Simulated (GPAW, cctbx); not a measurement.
# How far are the atoms of MnS from free atoms?

Aim: compute the bonding part of the density of MnS, find which reflections carry it, and see how it biases an ordinary refinement.

**Measured cell.** a = 5.224 Å, by powder X-ray diffraction (“Selective orbital imaging of excited states with x-ray spectroscopy: the example of $\alpha$-MnS”, 2021, arxiv:2101.01947).

The structure was built from the rock-salt structure type, with a starting volume within about 10 % of a database entry's, and then relaxed; it need not be the stable form. All numbers below are calculated, apart from the measured values cited.

**1. Relax the structure**

The density hangs on the geometry, so cell and atoms are relaxed first, with the symmetry held. The cutoff is set higher than for the density because stress converges slowly with plane waves.

Settings: GPAW 26.7.0, PBE, 570 eV, 5×5×5 k-points, Fermi–Dirac width 0.05 eV, spin-polarised, BFGS to 0.03 eV/Å.

```text
cell
1.0
     0.000000000    2.642460058    2.642460058
     2.642460058    0.000000000    2.642460058
     2.642460058    2.642460058    0.000000000
Mn S
1 1
Direct
0.000000000 0.000000000 0.000000000
0.500000000 0.500000000 0.500000000
```

```console
$ OMP_NUM_THREADS=1 mpirun -n 4 gpaw python run.py > gpaw.log
```

```text
BFGS:    0      -14.612616        0.660672
BFGS:    1      -14.630761        0.627725
BFGS:    2      -14.612388        0.881345
BFGS:    3      -14.698654        0.184375
BFGS:    4      -14.705372        0.098768
BFGS:    5      -14.704699        0.126710
BFGS:    6      -14.706502        0.010623
cell  3.5643 3.5643 3.5643  60.00 60.00 60.00
volume 32.018 A^3, largest force 0.000 eV/A, largest stress 0.11 GPa
```

The cell moved far, while the k-mesh and basis were chosen for the start, so the final shape may be somewhat biased.

After 6 steps the volume has changed by -13.2 % and the energy by -0.094 eV; the largest stress left is 0.11 GPa. It took 21 s on 4 cores of Arm Neoverse V2 (shared host), peak memory 0.78 GiB.

Relaxed structure: Fm-3m (no. 225), a = 5.0406 Å, b = 5.0406 Å, c = 5.0406 Å, α = 90.00°, β = 90.00°, γ = 90.00°.

```csv
atom,mult.,x,y,z
Mn1,4,0,0,0
S1,4,1/2,0,0
```

The relaxed a is -3.5 % from the measured value; the calculation has no thermal expansion or zero-point motion.

**2. Density and charge transfer**

X-rays see the whole electron density, so the PAW density is rebuilt with its core regions. Subtracting spherical free atoms from the same code cancels the cores and leaves the deformation density Δρ, the part due to bonding.

Settings: PBE, 450 eV, 6×6×6 k-points, Fermi–Dirac width 0.05 eV, spin-polarised; primitive cell of 2 atoms.

```console
$ OMP_NUM_THREADS=1 mpirun -n 4 gpaw python run.py > gpaw.log
```

```text
|iter:   1|       0s |  -14.653380 | +0.20 |       |  +4.0039|
|iter:   2|       0s |  -14.653488 | -1.59 | -1.21 |  +4.0223|
|iter:   3|       1s |  -14.671490 | -2.37 | -1.24 |  +4.2551|
...
|iter:   7|       2s |  -14.674041c| -5.89 | -3.13 |  +4.4392|
|iter:   8|       2s |  -14.674054c| -6.16 | -3.52 |  +4.4415|
|iter:   9|       2s |  -14.674054c| -7.64c| -4.61c|  +4.4413|
```

```text
grid (36, 36, 36)  electrons 41.000  moved by bonding 0.341 e
deformation density beyond 0.5 A of the nuclei: max 0.097, min -0.045 e/A^3
atom        x       y       z   Voronoi charge  moment
Mn1    0.0000  0.0000  0.0000      0.164       3.97
S 2    0.5000  0.5000  0.5000     -0.164       0.09
mean inner potential of superposed free atoms 18.452 V
total magnetic moment 4.441 muB
```

Deformation density in a plane through the shortest contact of the Mn atom at the origin, in 0.01 e/Å³ (clipped at ±99); x from -1.6 to 4.1 Å, y from 2.4 down to -2.4 Å:

```text
 -1   4   5  -2   .   .   3   6   1   1   .   .   6  -2   3   6
 -2   2   3   1  -1   0   3   3  -1  -3   5   6   2  -3   1   3
 -2   0   1   4   6   5   2   0  -2  -2  -2  -1  -2  -2  -1   1
  0  -1  -1   1   3   2   0  -1  -1   1   3   5   2   0  -1  -1
  2  -1  -3  -3  -1  -2  -3  -2   1   3   4   5   4   2   0  -2
  4   2  -3   6   .   9  -2   0   4   3  -2   .  -1   4   3  -2
  6   3  -2   4   .   .   2   1   6   3   .   .  -2   6   4  -1
  4   2  -3   6   .   9  -2   0   4   3  -2   .   0   4   3  -2
  2  -1  -3  -3  -1  -2  -3  -2   1   3   4   5   4   2   0  -2
  0  -1  -1   1   3   2   0  -1  -1   1   3   5   2   0  -1  -1
 -2   0   1   4   6   5   2   0  -2  -2  -2  -1  -2  -2  -1   1
 -2   2   3   1  -1   0   3   3  -1  -3   5   6   2  -3   1   3
 -1   4   5  -2   .   .   3   6   1   1   .   .   6  -2   3   6
```

Atoms in or within 0.15 Å of the plane: Mn (0.0, 0.0), S (2.5, 0.0) Å. Dots mark points within about 0.45 Å of a nucleus; large values next to them are atomic features.

S gains most (-0.16 e) and Mn loses most (+0.16 e), as electronegativity suggests. Such charges fall far short of formal ones, since overlapping free atoms already put density on their neighbours. Along the shortest contact from the Mn atom at the map's origin, Mn–S at 2.52 Å, Δρ is +0.04 e/Å³ at the midpoint and highest, +0.06, 1.58 Å from Mn (points within 0.5 Å of a nucleus left out): little piles up between the atoms. Point values carry grid noise of about 0.01 e/Å³. The cell's moment is 4.44 μB; the largest inside an atomic sphere is 3.97 μB. The run needed 9 iterations, 6 s.

**3. Structure factors**

The Fourier components of Δρ, added to those of the free atoms, give the static X-ray structure factors; the Mott–Bethe relation turns them into the Fourier components V of the potential that fast electrons feel.

```text
static structure factors of the conventional cell: F in electrons, V (Mott-Bethe) in volts
   h  k  l      d  |F| table  |F| free   |F| DFT   change   |V| free  |V| DFT  change %
   1  1  1  2.9102    32.303    32.035    31.828   -0.207     1.202    1.264      5.2
   0  2  0  2.5203   120.894   120.651   121.292    0.640     9.855    9.709     -1.5
   0  2  2  1.7821   103.007   102.751   102.756    0.005     6.962    6.961     -0.0
   1  3  1  1.5198    25.251    25.024    25.514    0.490     0.907    0.867     -4.5
   2  2  2  1.4551    91.903    91.771    91.650   -0.121     5.473    5.482      0.2
   0  4  0  1.2602    83.995    83.925    84.243    0.318     4.551    4.533     -0.4
   1  3  3  1.1564    18.761    18.808    18.969    0.161     0.823    0.815     -0.9
   0  4  2  1.1271    77.903    77.869    77.971    0.103     3.916    3.911     -0.1
   2  4  2  1.0289    72.976    72.977    73.001    0.025     3.449    3.448     -0.0
   3  3  3  0.9701    14.638    14.798    14.812    0.014     0.714    0.714     -0.1
   1  5  1  0.9701    14.638    14.798    14.737   -0.061     0.714    0.716      0.3
```

The largest X-ray change is +0.64 e on 020, 0.5 % of |F|. For electrons V goes as (Z − F)/g², so a change of F counts against Z − F, which is small at low angle and wherever the atoms' terms cancel: |V| of 111 moves by +5.2 % (1.20 to 1.26 V) against -0.6 % in |F|. The last three rows change by 0.06 e or less, against 0.64 e at the top: the effect is concentrated at low angle. The tabulated Hartree–Fock atoms differ from the free DFT atoms by up to 0.27 e, so the choice of reference atom matters too.

**4. The functional ladder**

The same geometry is run with other functionals, to see whether the bonding signal is larger than the spread between approximations. Free atoms are LDA for LDA and PBE otherwise, meta-GGAs and hybrids keep PBE cores; hybrids take a coarser mesh, so PBE is repeated on it.

| run | ΔF 020 (e) | ΔF 131 (e) | ΔF 040 (e) | q(S) (e) | moved (e) | time |
| --- | --- | --- | --- | --- | --- | --- |
| PBE | +0.640 | +0.490 | +0.318 | -0.164 | 0.341 | 6 s |
| LDA | +0.596 | +0.443 | +0.284 | -0.134 | 0.315 | 5.7 s |
| revPBE | +0.652 | +0.526 | +0.320 | -0.177 | 0.362 | 6.2 s |
| r2SCAN | +0.783 | +0.673 | +0.373 | -0.241 | 0.442 | 14 s |
| HSE06 4×4×4 | +0.841 | +0.680 | +0.389 | -0.267 | 0.464 | 16 min |
| PBE 4×4×4 | +0.660 | +0.487 | +0.315 | -0.165 | 0.347 | 5.1 s |
| PBE 300 eV | +0.632 | +0.495 | +0.330 | -0.163 | 0.334 | 4.5 s |
| PBE 650 eV | +0.643 | +0.489 | +0.318 | -0.164 | 0.343 | 7.5 s |
| PBE 3×3×3 | +0.690 | +0.492 | +0.321 | -0.157 | 0.348 | 5 s |
| PBE width 1.2 (unsound) | +0.585 | +0.336 | +0.175 | -0.067 | 0.304 | 6.8 s |

At the base's settings ΔF(020) spans +0.596 to +0.783 e, a spread of 29 % of the PBE value; over the three listed reflections the spread is at most 47 %, so the sign holds and the size hangs on the functional. The magnetic state differs between the runs (cell moments PBE 4.44, LDA 4.33, revPBE 4.45, r2SCAN 4.72, HSE06 4×4×4 4.91, PBE 4×4×4 4.38, PBE 300 eV 4.44, PBE 650 eV 4.44, PBE 3×3×3 4.16 μB), and that enters the spread. Like for like on the coarse mesh, ΔF(020) goes from +0.660 e (PBE) to +0.841 e (HSE06), at 188 times the time; the mesh alone moves PBE by +0.020 e. The run marked unsound (smearing far too wide) misses ΔF(020) by 0.055 e. The hybrid runs use crystal symmetry and a single coarse mesh, with no separate check of either. Times are from shared hosts.

**5. What a spherical-atom refinement makes of it**

Routine crystallography fits spherical atoms. To see the bias, intensities are simulated from tabulated atoms plus the DFT change ΔF, so that bonding alone can misfit (1458 reflections of the full sphere, merged to the counts below, to 0.45 Å, 1.5 % proportional noise plus counting noise, assumed isotropic U as listed, Δρ smeared by the mean U) and refined with cctbx over different ranges.

| range | data | R1 | GooF | U Mn1 (true 0.0053) | U S1 (true 0.0062) | largest shift (Å) | Δρ max, min (e/Å³) |
| --- | --- | --- | --- | --- | --- | --- | --- |
| all data | 58 | 0.0029 | 1.39 | 0.0053 | 0.0062 | 0.0000 | 0.08, -0.09 |
| low resolution, d > 0.84 | 15 | 0.0034 | 2.13 | 0.0054 | 0.0063 | 0.0000 | 0.08, -0.05 |
| high order, d < 0.75 | 40 | 0.0029 | 1.11 | 0.0053 | 0.0062 | 0.0000 | 0.06, -0.09 |
| occupancies free, d > 0.7 | 21 | 0.0031 | 1.83 | 0.0054 | 0.0061 | 0.0000 | 0.09, -0.07 |

With all data GooF is 1.39, so the misfit of spherical atoms stands above the noise; the top residual peak lies 1.17 Å from S and 1.35 Å from Mn, between them. No U is off by more than 3 s.u. at low resolution. Symmetry fixes every coordinate, so the shifts are zero by construction. With Mn1 held at 1 and the scale free, the other occupancies refine to S1 0.996(0.003), within three s.u. of full.

**6. Answer**

Bonding moves 0.34 e in the primitive cell of MnS and changes the structure factors of the conventional cell in the table above by at most 0.64 e (020, 0.5 %), and among reflections above 2 % of the strongest by up to 2.0 % (131). The shortest bond, Mn–S, has Δρ = +0.04 e/Å³ at its midpoint. At the base's settings ΔF(020) spans +0.596 to +0.783 e, a spread of 29 % of the PBE value; over the three listed reflections the spread is at most 47 %, so the sign holds and the size hangs on the functional. With all data GooF is 1.39, so the misfit of spherical atoms stands above the noise. Limits: static density, frozen cores, no spin–orbit coupling; a ferromagnetic start is the only order tried, and the real ground state may be antiferromagnetic or insulating; no Hubbard U on Mn.

[Outputs are excerpts: Python notices, other lines and further rows are left out; steps that failed or that the build refused (PBEsol, TPSS) are not shown.]

[Logs are printed without paths, hosts, clocks, repeated set-up lines and the standing remarks that a program may print on its own settings, such as how far it seeks lower states.]
